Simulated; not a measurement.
# A failed many-body run on SrHfO3 (Pm-3m)

What is wrong with this input for SrHfO3 (Pm-3m)?

Program: an electronic-structure code. Level of theory: G0W0 on LDA, plane waves, PAW; PAW set soft_1. Results are calculated unless marked as measured.

**1. Starting point**

Symmetry: Pm-3m, No. 221, cubic system. The conventional cell has a = 4.114 Å, b = 4.114 Å, c = 4.114 Å, α = 90.00°, β = 90.00°, γ = 90.00°. Nearest to Sr lie 12 O at 2.91 Å. Hf has 6 O at 2.06 Å nearest. Nearest to O lie 2 Hf at 2.06 Å and 4 Sr at 2.91 Å. Farther neighbours and most contacts between anions are not listed.

Structure file:

```cif
data_structure
_symmetry_space_group_name_H-M 'P 1'
_symmetry_Int_Tables_number 1
_cell_length_a 4.1138
_cell_length_b 4.1138
_cell_length_c 4.1138
_cell_angle_alpha 90.000
_cell_angle_beta 90.000
_cell_angle_gamma 90.000
_cell_volume 69.62
loop_
_atom_site_label
_atom_site_type_symbol
_atom_site_fract_x
_atom_site_fract_y
_atom_site_fract_z
_atom_site_occupancy
Sr1 Sr 0.50000 0.50000 0.50000 1
Hf2 Hf 0.00000 0.00000 0.00000 1
O3 O 0.50000 0.00000 0.00000 1
O4 O 0.00000 0.50000 0.00000 1
O5 O 0.00000 0.00000 0.50000 1
```

The cell and positions come from the Crystallography Open Database and are kept as given unless a step says otherwise. Spin-orbit coupling is left out unless a step names it.

**2. First try**

The input, input.yaml:

```yaml
crystal:
  lattice:
    - [4.1138, 0.0, 0.0]
    - [0.0, 4.1138, 0.0]
    - [0.0, 0.0, 4.1138]
  atoms:
    - { symbol: Sr, position: [0.5, 0.5, 0.5] }
    - { symbol: Hf, position: [0.0, 0.0, 0.0] }
    - { symbol: O, position: [0.5, 0.0, 0.0] }
    - { symbol: O, position: [0.0, 0.5, 0.0] }
    - { symbol: O, position: [0.0, 0.0, 0.5] }
kpoints:
  mp_grid: { grid: [1, 1, 1] }
hamiltonian:
  xc: lda
  pseudopotentials: { kind: paw, paw: { folder: soft_1 }, xc_functional: pbe }
scf:
  occupations: { method: fixed }
gw:
  n_empty_bands: 73
  ecut_chi: 60
  qp_bands: [v2, c2]
  qp_kpoints: band_edges
  screening: { model: contour_deformation }
```

Command:

```console
> dft run input.yaml --threads 3 --pin off --max-ram 92160MiB --backend cuda --events-out ev --progress --plain --runs-dir out --devices 1 --max-vram 13GiB
```

Numbers of over 12 decimals in the logs are rounded to 6 here.

Log:

```text
GPUs: using 1 of 1 available (devices: 1).
Engine: dft, x86_64-unknown-linux-gnu
Pseudopotentials: kind: paw
Pseudopotential: Sr, paw, valence charge 10, recommended cutoff 420 eV (normal), soft_1/Sr.paw
Pseudopotential: Hf, paw, valence charge 26, recommended cutoff 420 eV (normal), soft_1/Hf.paw
Pseudopotential: O, paw, valence charge 6, recommended cutoff 420 eV (normal), soft_1/O.paw
Functional definition: SPW92
  exchange = slater_x
  correlation = pw_c
device memory: the entry about to start is reckoned to put 0.4 GiB on a device that reports 56.3 GiB free (of which the cap on the GPU budget leaves the run 13.0 GiB)
GPU FFT provider: cuFFT
GPU libraries: cuBLAS 13.8.2, cuFFT 12.4.0, cuSOLVER 12.3.4
Crystal: 5 atoms, lattice volume = 69.619 Å³
Basis set: ecut = 420 eV, 1357 PW (Γ)
Bands: 33, of which v1, the nominal top of the filled ones, is band 27 counted from 1 (26 counted from 0)
Symmetry: 48 space group operations
Space group: Pm-3m (ITA 221), of the structure as read, at distance tolerance 4.1e-5 Å
k-points: 1
Non-local potential: Sr, projectors of the file, l = 0: 3, l = 1: 2, l = 2: 2
Non-local potential: Hf, projectors of the file, l = 0: 3, l = 1: 2, l = 2: 2, l = 3: 3
Non-local potential: O, projectors of the file, l = 0: 2, l = 1: 2, l = 2: 1
PAW form: soft (Blöchl's): semilocal exchange-correlation on the pseudo side does not see the compensation charge
PAW frozen core: Sr, regenerated for the run's functional, and the local potential with it (the file was generated under x = pbe(κ = 0.804, μ = 0.219515), c = pbe(β = 0.066725))
PAW frozen core: Hf, regenerated for the run's functional, and the local potential with it (the file was generated under x = pbe(κ = 0.804, μ = 0.219515), c = pbe(β = 0.066725))
PAW frozen core: O, regenerated for the run's functional, and the local potential with it (the file was generated under x = pbe(κ = 0.804, μ = 0.219515), c = pbe(β = 0.066725))
PAW one-centre angular grid: Sr, 110 points (default); XC on 64 Gauss nodes
PAW one-centre angular grid: Hf, 590 points (default); XC on 64 Gauss nodes
PAW one-centre angular grid: O, 110 points (default); XC on 64 Gauss nodes
Initial density: superposition of atomic densities (chi_scale 0.1, normalization cell, long waves kept (reshape's long-wave potential 0.00 eV rms))
Initial wavefunctions: pseudopotential atomic-orbital guess
GPU buffer pool allocated for 27000 grid points (all kernels)
GPU transforms: local potential and band sums: pruned to the plane-wave sphere, on 25×25×25
Functional: x = slater, c = lda
SCF iter   1: F=—  HF=-20580.832486 eV  |F-HF|=—  |Δ(HF+E_count)|=         —  Δρ=9.87e-2  dr2=5.02e0  ethr=3.10e-3  ⟨swp⟩=5.0  Hψ=115  notcnv=0  defer=3
preconditioner: auto → Resta (q_TF=auto, 2.615 Å⁻¹)  ε∞=5.1  [insulator: Δε(μ)=2.666 eV  Ē_g=15.460 eV  n_scr=18 (ndim 8)  ℏωp=31.5 eV  f_vac=0.000  ε∞_Penn≈5.1]
SCF iter   2: F=—  HF=-20579.630917 eV  |F-HF|=—  |Δ(HF+E_count)|=    1.20e0  Δρ=5.09e-2  dr2=9.39e-1  ethr=3.10e-3  ⟨swp⟩=2.0  Hψ=62  notcnv=0  defer=3
SCF iter   3: F=—  HF=-20579.423149 eV  |F-HF|=—  |Δ(HF+E_count)|=   2.08e-1  Δρ=1.64e-2  dr2=1.23e-1  ethr=1.74e-3  ⟨swp⟩=3.0  Hψ=52  notcnv=0  defer=4
SCF iter   4: F=—  HF=-20579.412478 eV  |F-HF|=—  |Δ(HF+E_count)|=   1.07e-2  Δρ=4.49e-3  dr2=1.05e-2  ethr=2.28e-4  ⟨swp⟩=2.0  Hψ=61  notcnv=0  defer=4
SCF iter   5: F=—  HF=-20579.413271 eV  |F-HF|=—  |Δ(HF+E_count)|=   7.93e-4  Δρ=1.78e-3  dr2=1.34e-3  ethr=1.95e-5  ⟨swp⟩=3.0  Hψ=61  notcnv=0  defer=4
SCF iter   6: F=—  HF=-20579.413084 eV  |F-HF|=—  |Δ(HF+E_count)|=   1.87e-4  Δρ=7.45e-4  dr2=2.59e-4  ethr=2.49e-6  ⟨swp⟩=2.0  Hψ=50  notcnv=0  defer=4
SCF iter   7: F=—  HF=-20579.413188 eV  |F-HF|=—  |Δ(HF+E_count)|=   1.04e-4  Δρ=2.30e-4  dr2=2.67e-5  ethr=4.79e-7  ⟨swp⟩=3.0  Hψ=61  notcnv=0  defer=3
SCF iter   8: F=—  HF=-20579.413201 eV  |F-HF|=—  |Δ(HF+E_count)|=   1.27e-5  Δρ=3.54e-5  dr2=9.01e-7  ethr=4.94e-8  ⟨swp⟩=3.0  Hψ=65  notcnv=0  defer=3
SCF iter   9: F=-20579.413201 eV  HF=-20579.413201 eV  |F-HF|=1.28e-8  |Δ(HF+E_count)|=   1.05e-7  Δρ=4.33e-6  dr2=1.67e-8  ethr=1.85e-10  ⟨swp⟩=11.0  Hψ=158  notcnv=0
SCF 1 converged in 9 iterations: F = -20579.413201 eV  dr2 = 1.67e-8
[...]
device memory: the entry about to start is reckoned to put 0.5 GiB on a device that reports 53.6 GiB free (of which the cap on the GPU budget leaves the run 13.0 GiB)
NSCF: frozen V_eff on 1 k-points
[...]
device memory: the entry about to start is reckoned to put 0.6 GiB on a device that reports 53.6 GiB free (of which the cap on the GPU budget leaves the run 13.0 GiB)
NSCF: frozen V_eff on 1 k-points
G₀W₀ screening: q 1/1
G₀W₀ self-energy: k 1/1
device memory: the entry about to start is reckoned to put 0.3 GiB on a device that reports 53.4 GiB free (of which the cap on the GPU budget leaves the run 13.0 GiB)
NSCF: frozen V_eff on 1 k-points
device memory: the entry about to start is reckoned to put 0.3 GiB on a device that reports 53.7 GiB free (of which the cap on the GPU budget leaves the run 13.0 GiB)
NSCF: frozen V_eff on 1 k-points
device memory: the entry about to start is reckoned to put 0.4 GiB on a device that reports 53.4 GiB free (of which the cap on the GPU budget leaves the run 13.0 GiB)
NSCF: frozen V_eff on 1 k-points
SCF converged after 9 iterations
Free energy (F): -20579.413201 eV
Harris-Foulkes:  -20579.413201 eV  (|F-HF|=1.28e-8)
Internal energy: -20579.413201 eV  (E = F + TS)
E sigma→0 (E₀):  -20579.413201 eV
Fermi energy:    11.401765 eV
--- Per-component energies (eV) ---
  E_band       = -170.992474
  E_kinetic    = 1154.942525
  E_local      = -9535.303231  (includes V_loc(G=0)·N_el)
  E_nonlocal   = 496.313230
  E_hartree    = 4331.155998
  E_xc         = -645.447310
  E_vxc        = -677.425249  (∫ρ·V_xc dr)
  E_paw        = -10520.191444  (= ΣΔE_a)
  E_vpaw       = -271.841786  (= ΣTr[D̂ρ^β])
  E_aug_tail   = 0.002712  (compensation charges beyond the density's cutoff)
  E_ewald      = -5863.927668
  E_core_change = 3.041987  (= ΣΔE_core)
  E_smearing   = -0.000000  (= −TS)
  E_closure    = -0.000000  (closes the sum)
  Σ components = -20579.413201   (vs F -20579.413201, Δ=0.00e0)
--- Band table (eV) ---
  k-point 0: bands = [... 23 lower, 10.6425, 11.4018, 11.4018, 11.4018, 12.6071, 12.6071, 12.6071, 15.0365, ... 2 higher]
--- G₀W₀: contour deformation, 7 samples at zero and on the imaginary axis and 0 off it, 1 q-point, 73 empty bands' worth ---
  eigenvalues of the whole cell's RPA ε∞ on this k-mesh (on a slab, of 1 + 4πα/V) = 141.3803, 141.3803, 141.3803; static W/v taken at q = 0 is 0.007073
  bands read: the sum over 100 bands ends inside a degenerate multiplet in 1 slot, whose members it reads at an even weight; the widest, k=0: bands 100 to 102 (counted from 1) at 1/3 each
  gw.qp_kpoints: band_edges: 1 of 1 stored k-point solved, in 1 pass; an edge of the gap read off the rows below is read off those points alone
    ik  band        ε_KS         Σx   Σc(E_QP)       V_xc       Z   E_QP_lin       E_QP  E_QP is
     0    26     11.4018   -29.0823     6.9454   -22.0303  0.7825    11.2951    11.2953  root
     0    27     11.4018   -29.0823     6.9454   -22.0303  0.7825    11.2951    11.2953  root
     0    28     12.6071    -8.9679    -6.1418   -16.2810  0.8200    13.8110    13.7783  root
     0    29     12.6071    -8.9679    -6.1418   -16.2810  0.8200    13.8110    13.7783  root
```

The job ended after 4.4 s (1 × NVIDIA H100 80GB HBM3 (shared by 6 runs) with 3 threads of AMD EPYC 7R13 (Zen 3), shared host; peak memory 1 GiB).

Reading the cycles: dr2 is the Hartree energy of the density residual (eV), the measure of convergence; HF is the Harris–Foulkes estimate of the energy, which meets the free energy F at convergence.

Q: What is the fault?

The run ended normally, though the input holds a fault or crude settings.

The fault: one k-point. One point can't sample the density or the screening of a small cell, and the band edges may lie elsewhere in the zone.

It printed a gap of 2.48 eV, which is an artefact of the settings.

**3. A better input**

G0W0 replaces the xc potential by the self-energy, built once from these orbitals. Only a window of levels is corrected, while the sums run over the empty bands that the input names. This step takes PAW set soft_1 files.

input.yaml, as its differences from that of step 2:

```diff
@@ -12,3 +12,3 @@
 kpoints:
-  mp_grid: { grid: [1, 1, 1] }
+  mp_grid: { grid: [4, 4, 4] }
 hamiltonian:
@@ -19,4 +19,4 @@
 gw:
-  n_empty_bands: 73
-  ecut_chi: 60
+  n_empty_bands: 290
+  ecut_chi: 150.0
   qp_bands: [v2, c2]
```

Log:

```text
GPUs: using 1 of 1 available (devices: 1).
[...]
GPU FFT provider: cuFFT
GPU libraries: cuBLAS 13.8.2, cuFFT 12.4.0, cuSOLVER 12.3.4
Crystal: 5 atoms, lattice volume = 69.619 Å³
Basis set: ecut = 420 eV, 1357 PW (Γ)
Bands: 33, of which v1, the nominal top of the filled ones, is band 27 counted from 1 (26 counted from 0)
[... 1 set-up line as in the run before ...]
[...]
k-points: 10 of 64
[...]
GPU buffer pool allocated for 27000 grid points (all kernels)
[...]
SCF iter   1: F=—  HF=-20598.510228 eV  |F-HF|=—  |Δ(HF+E_count)|=         —  Δρ=9.21e-2  dr2=4.90e0  ethr=3.10e-3  ⟨swp⟩=5.1  Hψ=1218  notcnv=0  defer=30
[...]
SCF iter   9: F=-20597.121635 eV  HF=-20597.121635 eV  |F-HF|=4.68e-8  |Δ(HF+E_count)|=   3.58e-9  Δρ=8.65e-6  dr2=6.30e-8  ethr=1.85e-10  ⟨swp⟩=10.1  Hψ=1615  notcnv=0
SCF 1 converged in 9 iterations: F = -20597.121635 eV  dr2 = 6.30e-8
[...]
0    26      9.8362   -27.9716     4.5303   -22.7656  0.7618     9.1552     9.1606  root
     0    27      9.8362   -27.9716     4.5303   -22.7656  0.7618     9.1552     9.1606  root
     0    28     13.6639    -9.7614    -4.5721   -15.5334  0.8255    14.8769    14.8638  root
     0    29     13.6639    -9.7614    -4.5721   -15.5334  0.8255    14.8769    14.8638  root
     1    26      9.6996   -27.8594     4.5399   -22.6297  0.7619     9.0041     9.0098  root
     1    27      9.6996   -27.8594     4.5399   -22.6297  0.7619     9.0041     9.0098  root
     1    28     13.9101   -10.0615    -4.6518   -15.9351  0.8231    15.1460    15.1319  root
     1    29     14.9759   -11.3810    -4.5962   -17.2559  0.8086    16.2720    16.2547  root
[...]
9    26     10.0249   -25.6385     4.3014   -20.7402  0.7527     9.4234     9.4278  root
     9    27     10.0249   -25.6385     4.3014   -20.7402  0.7527     9.4234     9.4278  root
     9    28     16.1883    -7.6165    -4.6581   -13.5270  0.8288    17.4566    17.4407  root
     9    29     16.1883    -7.6165    -4.6581   -13.5270  0.8288    17.4566    17.4407  root
[key lines of the parts left out:]
SCF converged after 9 iterations
Free energy (F): -20597.121635 eV
Fermi energy:    10.024861 eV
```

It took 20 s on 1 × NVIDIA H100 80GB HBM3 (shared by 6 runs) with 3 threads; peak memory 1.2 GiB; 22 s of CPU time.

Numbers from this step:

* bands summed: 317
* RPA ε∞ on this mesh (eigenvalues): 4.440, 4.440, 4.440
* plane waves in the screening matrix: 257
* q-points in the mesh: 64
* G0W0 gap on the mesh: 5.436 eV
* k of the valence top: -0.5, -0.5, -0.5
* k of the conduction bottom: 0, 0, 0
* starting gap on the mesh: 3.639 eV
* Z at the valence top: 0.7527
* Z at the conduction bottom: 0.8255
* least direct G0W0 gap on the computed points: 5.703 eV

The gap on the mesh goes from 3.64 eV to 5.44 eV, a correction of +1.80 eV. Between the two edge states, bare exchange in place of the xc potential would open the gap by 10.67 eV, and correlation takes back 8.87 eV.

**4. Results**

```
first try  : converged after 4.4 s
better run : G0W0 gap on the mesh 5.44 eV (4×4×4 mesh, 290 empty bands, screening to 150 eV, PAW set soft_1 files)
```

The second run differs in: mesh, empty bands and screening cutoff (eV). Bands and cutoff are finite, so the gap is not at the basis limit. The miss can reach some tenths of an eV and take either sign; the mesh is an error of its own. The 4×4×4 mesh is coarse for this cell (its supercell is 16 Å along the shortest edge). The RPA ε∞ on it, from the LDA start, is 4.44; such meshes misread the long-range screening, most where the gap is narrow. This is the ideal cubic cell; many perovskites, halides above all, are cubic only on average, and local tilts or off-centring can widen the gap. The many-body steps are scalar-relativistic: spin-orbit coupling is not in them.

[Paths, hosts, dates, memory and timing lines, banners, echoed tables and standing remarks are left out of the program output.]

[Logs are printed without paths, hosts, clocks, repeated set-up lines and the standing remarks that a program may print on its own settings, such as how far it seeks lower states.]

[Runs of the session that timed out or met a known fault of the program may be left out.]

[Cells called generated may have been cut or substituted from an entry of the Crystallography Open Database or the Materials Project.]

[Hosts, paths, dates, database ids (printed as entryN), source tags and the programs' standing remarks are cut or masked in the printed files.]
